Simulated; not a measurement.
**NaFeN (P6_3mc): the gap up the ladder of methods**

Wanted: a ladder of band gaps for NaFeN (P6_3mc), from density functionals to G0W0.

Calculated with an electronic-structure code; density functionals, hybrids and G0W0, plane waves, PAW.

Report form: the programs' logs are mostly left out.

In doubt: one-shot GW on d or f shells is unsure (steps 9, 10, 11), so the values of those runs are not to be relied on; masses and optical values from hybrid runs of this build are listed as unsure, which bears on the screening that GW takes from such a start.

**1. Starting point**

Symmetry: P6_3mc, No. 186, hexagonal system. Conventional cell: a = 2.979 Å, b = 2.979 Å, c = 9.678 Å, α = 90.00°, β = 90.00°, γ = 120.00°. Na has 4 N at 2.55 to 2.95 Å and 3 Fe at 2.91 Å and 6 Na at 2.98 Å nearest. Nearest to Fe lie 3 N at 1.78 Å. N has 3 Fe at 1.78 Å and 4 Na at 2.55 to 2.95 Å nearest. Farther neighbours and most contacts between anions are not listed.

The cell and positions are those that the Materials Project relaxed with its own functionals (PBE, PBE+U or r2SCAN), kept fixed. In the band run's own cell and settings the largest force is 0.11 eV/Å.

The logs state that the PAW files were generated under PBE.

**2. LDA on the 12×12×4 mesh**

This step: DFT, LDA, plane waves, PAW; PAW set soft_1.

Input file input.yaml:

```yaml
crystal:
  lattice:
    - [2.9791986867, 0.0, 0.0]
    - [-1.4895993434, 2.5800617456, 0.0]
    - [0.0, 0.0, 9.67759076]
  atoms:
    - { symbol: Na, position: [0.66666667, 0.33333333, 0.76069016] }
    - { symbol: Na, position: [0.33333333, 0.66666667, 0.26069016] }
    - { symbol: Fe, position: [0.0, 0.0, 0.51816637] }
    - { symbol: Fe, position: [0.0, 0.0, 0.01816637] }
    - { symbol: "N", position: [0.33333333, 0.66666667, 0.56578347] }
    - { symbol: "N", position: [0.66666667, 0.33333333, 0.06578347] }
kpoints:
  mp_grid: { grid: [12, 12, 4] }
  band_path:
    path:
      - [0.0, 0.0, 0.0]
      - [0.5, 0.0, 0.0]
      - [0.33333333, 0.33333333, 0.0]
      - [0.0, 0.0, 0.5]
      - [0.5, 0.0, 0.5]
      - [0.33333333, 0.33333333, 0.5]
      - [0.1666666667, 0.1666666667, 0.0]
    npoints: 1
hamiltonian:
  xc: lda
  pseudopotentials: { kind: paw, paw: { folder: soft_1 }, xc_functional: pbe }
scf:
  occupations: { method: fixed }
  n_extra_bands: 6
output:
  eigenvalues: true
  forces: true
  stress: true
```

The run is started by

```console
$ dft run input.yaml --threads 3 --pin off --max-ram 92160MiB --backend cuda --events-out ev --progress --plain --runs-dir out --devices 1 --max-vram 13GiB
```

Wall time 9.1 s (1 × NVIDIA H100 80GB HBM3 (shared by 6 runs) with 3 threads of AMD EPYC 7R13 (Zen 3), shared host); peak memory 0.93 GiB.

Numbers from this step:

```
pressure             : -6.082 GPa
gap                  : 0.2812 eV
valence top at       : k = (0.167, 0.167, 0.000)
conduction bottom at : H
least direct gap     : 0.6148 eV
```

Over mesh and listed points the gap is 0.281 eV, from k = (0.167, 0.167, 0.000) to k = (0.333, 0.333, 0.500). The least direct gap found is 0.615 eV, at k = (0.333, 0.333, 0.000). The pressure in this cell is -6 GPa; the cell is kept.

**3. PBEsol on the 12×12×4 mesh**

This step: DFT, PBEsol, plane waves, PAW; PAW set soft_1.

Edit input.yaml of step 2 so:

```diff
@@ -25,3 +25,3 @@
 hamiltonian:
-  xc: lda
+  xc: pbesol
   pseudopotentials: { kind: paw, paw: { folder: soft_1 }, xc_functional: pbe }
```

The job ended after 10 s (1 × NVIDIA H100 80GB HBM3 (shared by 6 runs) with 3 threads; peak memory 0.94 GiB).

Numbers from this step:

```
pressure             : -1.371 GPa
gap                  : 0.3149 eV
valence top at       : k = (0.167, 0.167, 0.000)
conduction bottom at : H
least direct gap     : 0.6522 eV
```

Over mesh and listed points the gap is 0.315 eV, from k = (0.167, 0.167, 0.000) to k = (0.333, 0.333, 0.500). The least direct gap found is 0.652 eV, at k = (0.333, 0.333, 0.000). PBEsol against LDA: 0.315 − 0.281 = +0.034 eV, with the same mesh, files and cutoff, and both edges at the same k points.

**4. PBE on the 12×12×4 mesh**

Levels along a band path and on the mesh show where this functional puts the band edges.

This step: DFT, PBE, plane waves, PAW; PAW set soft_1.

Input file input.yaml:

```yaml
crystal:
  lattice:
    - [2.9791986867, 0.0, 0.0]
    - [-1.4895993434, 2.5800617456, 0.0]
    - [0.0, 0.0, 9.67759076]
  atoms:
    - { symbol: Na, position: [0.66666667, 0.33333333, 0.76069016] }
    - { symbol: Na, position: [0.33333333, 0.66666667, 0.26069016] }
    - { symbol: Fe, position: [0.0, 0.0, 0.51816637] }
    - { symbol: Fe, position: [0.0, 0.0, 0.01816637] }
    - { symbol: "N", position: [0.33333333, 0.66666667, 0.56578347] }
    - { symbol: "N", position: [0.66666667, 0.33333333, 0.06578347] }
kpoints:
  mp_grid: { grid: [12, 12, 4] }
  band_path:
    path:
      - [[0.0, 0.0, 0.0], [0.5, 0.0, 0.0], [0.33333333, 0.33333333, 0.0], [0.0, 0.0, 0.0], [0.0, 0.0, 0.5], [0.5, 0.0, 0.5], [0.33333333, 0.33333333, 0.5], [0.0, 0.0, 0.5]]
      - [[0.5, 0.0, 0.5], [0.5, 0.0, 0.0]]
      - [[0.33333333, 0.33333333, 0.5], [0.33333333, 0.33333333, 0.0]]
    npoints: 10
hamiltonian:
  xc: pbe
  pseudopotentials: { kind: paw, paw: { folder: soft_1 } }
scf:
  occupations: { method: fermi_dirac, width: 0.02 }
  n_extra_bands: 6
output:
  eigenvalues: true
  forces: true
  stress: true
  write_density: true
  write_potential: true
  elf: true
  volumetric_format: npy
```

It took 12 s on 1 × NVIDIA H100 80GB HBM3 (shared by 6 runs) with 3 threads; peak memory 0.97 GiB; 7.9 s of CPU time.

Numbers from this step:

```yaml
pressure: 3.423 GPa
gap: 0.3375 eV
valence_top_at: k = (0.167, 0.167, 0.000)
conduction_bottom_at: H
least_direct_gap: 0.6837 eV
```

Over mesh and path the gap is 0.337 eV, from k = (0.167, 0.167, 0.000) to k = (0.333, 0.333, 0.500). The least direct gap found is 0.684 eV, at k = (0.333, 0.333, 0.000). PBE against PBEsol: 0.337 − 0.315 = +0.022 eV, with the same mesh, files and cutoff, and both edges at the same k points.

**5. r2SCAN on the 12×12×4 mesh**

r2SCAN is a meta-GGA: it depends on the kinetic-energy density as well as on the density and its gradient.

This step: DFT, r2SCAN, plane waves, PAW; PAW set soft_1.

Input file input.yaml:

```yaml
crystal:
  lattice:
    - [2.9791986867, 0.0, 0.0]
    - [-1.4895993434, 2.5800617456, 0.0]
    - [0.0, 0.0, 9.67759076]
  atoms:
    - { symbol: Na, position: [0.66666667, 0.33333333, 0.76069016] }
    - { symbol: Na, position: [0.33333333, 0.66666667, 0.26069016] }
    - { symbol: Fe, position: [0.0, 0.0, 0.51816637] }
    - { symbol: Fe, position: [0.0, 0.0, 0.01816637] }
    - { symbol: "N", position: [0.33333333, 0.66666667, 0.56578347] }
    - { symbol: "N", position: [0.66666667, 0.33333333, 0.06578347] }
kpoints:
  mp_grid: { grid: [12, 12, 4] }
  band_path:
    path:
      - [0.0, 0.0, 0.0]
      - [0.5, 0.0, 0.0]
      - [0.33333333, 0.33333333, 0.0]
      - [0.0, 0.0, 0.5]
      - [0.5, 0.0, 0.5]
      - [0.33333333, 0.33333333, 0.5]
      - [0.1666666667, 0.1666666667, 0.0]
    npoints: 1
hamiltonian:
  xc: r2scan
  pseudopotentials: { kind: paw, paw: { folder: soft_1 } }
scf:
  occupations: { method: fixed }
  n_extra_bands: 6
output:
  eigenvalues: true
  forces: true
  stress: true
```

The job ended after 6.6 s (1 × NVIDIA H100 80GB HBM3 (shared by 6 runs) with 3 threads; peak memory 1 GiB; 8.5 s of CPU time).

This step gave:

| Item | Value |
| --- | --- |
| pressure | -0.3922 GPa |
| gap | 0.5399 eV |
| valence top at | k = (0.167, 0.167, 0.000) |
| conduction bottom at | H |
| least direct gap | 0.9424 eV |

Over mesh and listed points the gap is 0.540 eV, from k = (0.167, 0.167, 0.000) to k = (0.333, 0.333, 0.500). The least direct gap found is 0.942 eV, at k = (0.333, 0.333, 0.500). r2SCAN against PBE: 0.540 − 0.337 = +0.203 eV. The runs also differ in plane-wave cutoff (420 eV and 500 eV), so how much of this comes from the functional alone is not known.

**6. HSE06 on the 6×6×2 mesh**

HSE06 mixes in a quarter of exact exchange at short range.

This step: DFT, HSE06, plane waves, PAW; PAW set soft_1.

Edit input.yaml of step 5 so:

```diff
@@ -13,3 +13,3 @@
 kpoints:
-  mp_grid: { grid: [12, 12, 4] }
+  mp_grid: { grid: [6, 6, 2] }
   band_path:
@@ -25,3 +25,3 @@
 hamiltonian:
-  xc: r2scan
+  xc: hse06
   pseudopotentials: { kind: paw, paw: { folder: soft_1 } }
@@ -32,3 +32 @@
   eigenvalues: true
-  forces: true
-  stress: true
```

It took 31 s on 1 × NVIDIA H100 80GB HBM3 (shared by 6 runs) with 3 threads; peak memory 1.3 GiB; 42 s of CPU time.

Numbers from this step:

| Item | Value |
| --- | --- |
| gap | 1.189 eV |
| valence top at | k = (0.167, 0.167, 0.000) |
| conduction bottom at | M |
| least direct gap | 1.500 eV |
| exact-exchange fraction | 0.25 |

Over mesh and listed points the gap is 1.189 eV, from k = (0.167, 0.167, 0.000) to k = (0.500, 0.000, 0.000). The least direct gap found is 1.500 eV, at k = (0.500, 0.000, 0.000). HSE06 against PBE: 1.189 − 0.337 = +0.852 eV. The runs also differ in mesh (12×12×4 and 6×6×2), and the conduction bottom lies at another k point, so how much of this comes from the functional alone is not known.

**7. PBE0 on the 6×6×2 mesh**

PBE0 mixes in a quarter of exact exchange at all distances.

This step: DFT, PBE0, plane waves, PAW; PAW set soft_1.

Edit input.yaml of step 6 so:

```diff
@@ -25,3 +25,3 @@
 hamiltonian:
-  xc: hse06
+  xc: pbe0
   pseudopotentials: { kind: paw, paw: { folder: soft_1 } }
@@ -32 +32,5 @@
   eigenvalues: true
+  write_density: true
+  write_potential: true
+  elf: true
+  volumetric_format: npy
```

Run time: 26 s. Hardware: 1 × NVIDIA H100 80GB HBM3 (shared by 6 runs) with 3 threads; peak memory 1.3 GiB; 38 s of CPU time.

This step gave:

```yaml
gap: 1.856 eV
valence_top_at: k = (0.167, 0.167, 0.000)
conduction_bottom_at: M
least_direct_gap: 2.166 eV
exact_exchange_fraction: 0.25
```

Over mesh and listed points the gap is 1.856 eV, from k = (0.167, 0.167, 0.000) to k = (0.500, 0.000, 0.000). The least direct gap found is 2.166 eV, at k = (0.500, 0.000, 0.000). PBE0 against HSE06: 1.856 − 1.189 = +0.667 eV, with the same mesh, files and cutoff, and both edges at the same k points.

**8. DDH-PBE0 on the 6×6×2 mesh**

The input asks for a share of exact exchange of one over the crystal's ε∞, which the program works out first.

This step: DFT, dielectric-dependent PBE0 (fraction 1/eps_inf of PBE), plane waves, PAW; PAW set soft_1.

Edit input.yaml of step 7 so:

```diff
@@ -12,2 +12,3 @@
     - { symbol: "N", position: [0.66666667, 0.33333333, 0.06578347] }
+  host: atoms
 kpoints:
@@ -25,3 +26,6 @@
 hamiltonian:
-  xc: pbe0
+  xc:
+    exchange: pbe
+    correlation: pbe
+    exx: { coeff: inverse_dielectric }
   pseudopotentials: { kind: paw, paw: { folder: soft_1 } }
```

Elapsed: 61 s, on 1 × NVIDIA H100 80GB HBM3 (shared by 6 runs) with 3 threads; peak memory 1.5 GiB; 2.1 min of CPU time.

Numbers from this step:

```yaml
gap: 0.6038 eV
valence_top_at: k = (0.167, 0.167, 0.000)
conduction_bottom_at: H
least_direct_gap: 1.006 eV
exact_exchange_fraction: 0.04254
```

Over mesh and listed points the gap is 0.604 eV, from k = (0.167, 0.167, 0.000) to k = (0.333, 0.333, 0.500). The least direct gap found is 1.006 eV, at k = (0.333, 0.333, 0.500). DDH-PBE0 against PBE0: 0.604 − 1.856 = −1.252 eV. Mesh, set of files and cutoff are the same, but the conduction bottom lies at another k point, so this need not be the shift of one pair of states.

**9. G0W0@PBE, 6×6×2 mesh, 589 empty bands, screening to 230 eV, PAW set soft_1 files**

G0W0 replaces the xc potential by a self-energy built once from the orbitals of the start. Levels are corrected in the window of bands that the input names, at points of the mesh.

This step: G0W0 on PBE, plane waves, PAW; PAW set soft_1.

Input file input.yaml:

```yaml
crystal:
  lattice:
    - [2.9791986867, 0.0, 0.0]
    - [-1.4895993434, 2.5800617456, 0.0]
    - [0.0, 0.0, 9.67759076]
  atoms:
    - { symbol: Na, position: [0.66666667, 0.33333333, 0.76069016] }
    - { symbol: Na, position: [0.33333333, 0.66666667, 0.26069016] }
    - { symbol: Fe, position: [0.0, 0.0, 0.51816637] }
    - { symbol: Fe, position: [0.0, 0.0, 0.01816637] }
    - { symbol: "N", position: [0.33333333, 0.66666667, 0.56578347] }
    - { symbol: "N", position: [0.66666667, 0.33333333, 0.06578347] }
kpoints:
  mp_grid: { grid: [6, 6, 2] }
hamiltonian:
  xc: pbe
  pseudopotentials: { kind: paw, paw: { folder: soft_1 } }
scf:
  occupations: { method: fixed }
gw:
  n_empty_bands: 589
  ecut_chi: 230.0
  qp_bands: [v2, c2]
  qp_kpoints: band_edges
  screening: { model: contour_deformation }
```

Wall time 68 s (1 × NVIDIA H100 80GB HBM3 (shared by 6 runs) with 3 threads); peak memory 2.2 GiB; 2 min of CPU time.

This step gave:

- bands summed: 619
- RPA ε∞ on this mesh (eigenvalues): 6.035, 33.30, 33.30
- plane waves in the screening matrix: 611
- G0W0 gap over the corrected points: 0.6212 eV
- k of the valence top: 0.1667, 0.1667, 0
- k of the conduction bottom: 0.3333, 0.3333, -0.5
- starting gap on the mesh: 0.3366 eV
- Z at the valence top: 0.6241
- Z at the conduction bottom: 0.6093
- least direct G0W0 gap over the corrected points: 0.8925 eV

Over all 14 irreducible mesh points the G0W0 gap is 0.621 eV, from k = (0.167, 0.167, 0.000) to k = (0.333, 0.333, -0.500). The PBE gap of this run on the mesh is 0.337 eV. The two states that bound the G0W0 gap lie that far apart at the start, so the correction of the gap is 0.621 − 0.337 = +0.284 eV. The program marks 24 of the 56 corrected levels as in doubt (Z under floor, Σc rises), among them the conduction bottom.

**10. G0W0@HSE06, 6×6×2 mesh, 589 empty bands, screening to 230 eV, PAW set soft_1 files**

This step: G0W0 on HSE06, plane waves, PAW; PAW set soft_1.

Edit input.yaml of step 9 so:

```diff
@@ -15,3 +15,3 @@
 hamiltonian:
-  xc: pbe
+  xc: hse06
   pseudopotentials: { kind: paw, paw: { folder: soft_1 } }
```

Wall time 91 s (1 × NVIDIA H100 80GB HBM3 (shared by 6 runs) with 3 threads); peak memory 2.5 GiB.

This step gave:

```
bands summed                                    : 619
RPA ε∞ on this mesh (eigenvalues)               : 4.776, 19.24, 19.24
plane waves in the screening matrix             : 611
G0W0 gap over the corrected points              : 1.061 eV
k of the valence top                            : 0.1667, 0.1667, 0
k of the conduction bottom                      : 0, -0.5, 0
starting gap on the mesh                        : 1.189 eV
Z at the valence top                            : 0.6768
Z at the conduction bottom                      : 0.6825
least direct G0W0 gap over the corrected points : 1.697 eV
```

Over all 14 irreducible mesh points the G0W0 gap is 1.061 eV, from k = (0.167, 0.167, 0.000) to k = (0.000, -0.500, 0.000). The HSE06 gap of this run on the mesh is 1.189 eV. The two states that bound the G0W0 gap lie that far apart at the start, so the correction of the gap is 1.061 − 1.189 = −0.128 eV. G0W0@HSE06 against G0W0@PBE with 619 bands: 1.061 − 0.621 = +0.440 eV. Mesh, set of files and cutoffs are the same, but the conduction bottom lies at another k point, so this need not be the shift of one pair of states. The program doubts an edge level of G0W0@PBE with 619 bands (6×6×2, soft_1 PAW).

**11. G0W0@LDA, 6×6×2 mesh, 589 empty bands, screening to 230 eV, PAW set soft_1 files**

This step: G0W0 on LDA, plane waves, PAW; PAW set soft_1.

Edit input.yaml of step 10 so:

```diff
@@ -15,4 +15,4 @@
 hamiltonian:
-  xc: hse06
-  pseudopotentials: { kind: paw, paw: { folder: soft_1 } }
+  xc: lda
+  pseudopotentials: { kind: paw, paw: { folder: soft_1 }, xc_functional: pbe }
 scf:
```

The job ended after 56 s (1 × NVIDIA H100 80GB HBM3 (shared by 6 runs) with 3 threads; peak memory 2.2 GiB).

This step gave:

```yaml
bands_summed: 619
rpa_eps_infinity_on_this_mesh_eigenvalues: 6.219, 37.12, 37.12
plane_waves_in_the_screening_matrix: 611
g0w0_gap_over_the_corrected_points: 0.6452 eV
k_of_the_valence_top: 0.1667, 0.1667, 0
k_of_the_conduction_bottom: 0.3333, 0.3333, 0
starting_gap_on_the_mesh: 0.2794 eV
z_at_the_valence_top: 0.6223
z_at_the_conduction_bottom: 0.6070
least_direct_g0w0_gap_over_the_corrected_points: 0.9044 eV
```

Over all 14 irreducible mesh points the G0W0 gap is 0.645 eV, from k = (0.167, 0.167, 0.000) to k = (0.333, 0.333, 0.000). The LDA gap of this run on the mesh is 0.279 eV. The two states that bound the G0W0 gap lie that far apart at the start, so the correction of the gap is 0.645 − 0.279 = +0.366 eV. G0W0@LDA against G0W0@HSE06 with 619 bands: 0.645 − 1.061 = −0.416 eV. Mesh, set of files and cutoffs are the same, but the conduction bottom lies at another k point, so this need not be the shift of one pair of states. The program marks 24 of the 56 corrected levels as in doubt (Z under floor, Σc rises), neither edge state among them.

(Continued in part 2 of 2.)

[Paths, hosts, dates, memory and timing lines, banners, echoed tables and standing remarks are left out of the program output.]

[Logs are printed without paths, hosts, clocks, repeated set-up lines and the standing remarks that a program may print on its own settings, such as how far it seeks lower states.]

[Runs of the session that timed out or met a known fault of the program may be left out.]

[Cells called generated may have been cut or substituted from an entry of the Crystallography Open Database or the Materials Project.]

[Hosts, paths, dates, database ids (printed as entryN), source tags and the programs' standing remarks are cut or masked in the printed files.]

[Where an RPA ε∞ is given, it is that of the G0W0 mesh and is not shown converged in it. Names of k-points follow the symmetry that the program found, which can be lower than the space group named. Band edges on a path are those of the sampled points; other points can move an edge, and change direct to indirect where valleys lie close.]

[Hybrid gaps are those of their k-mesh and are not shown converged in it.]
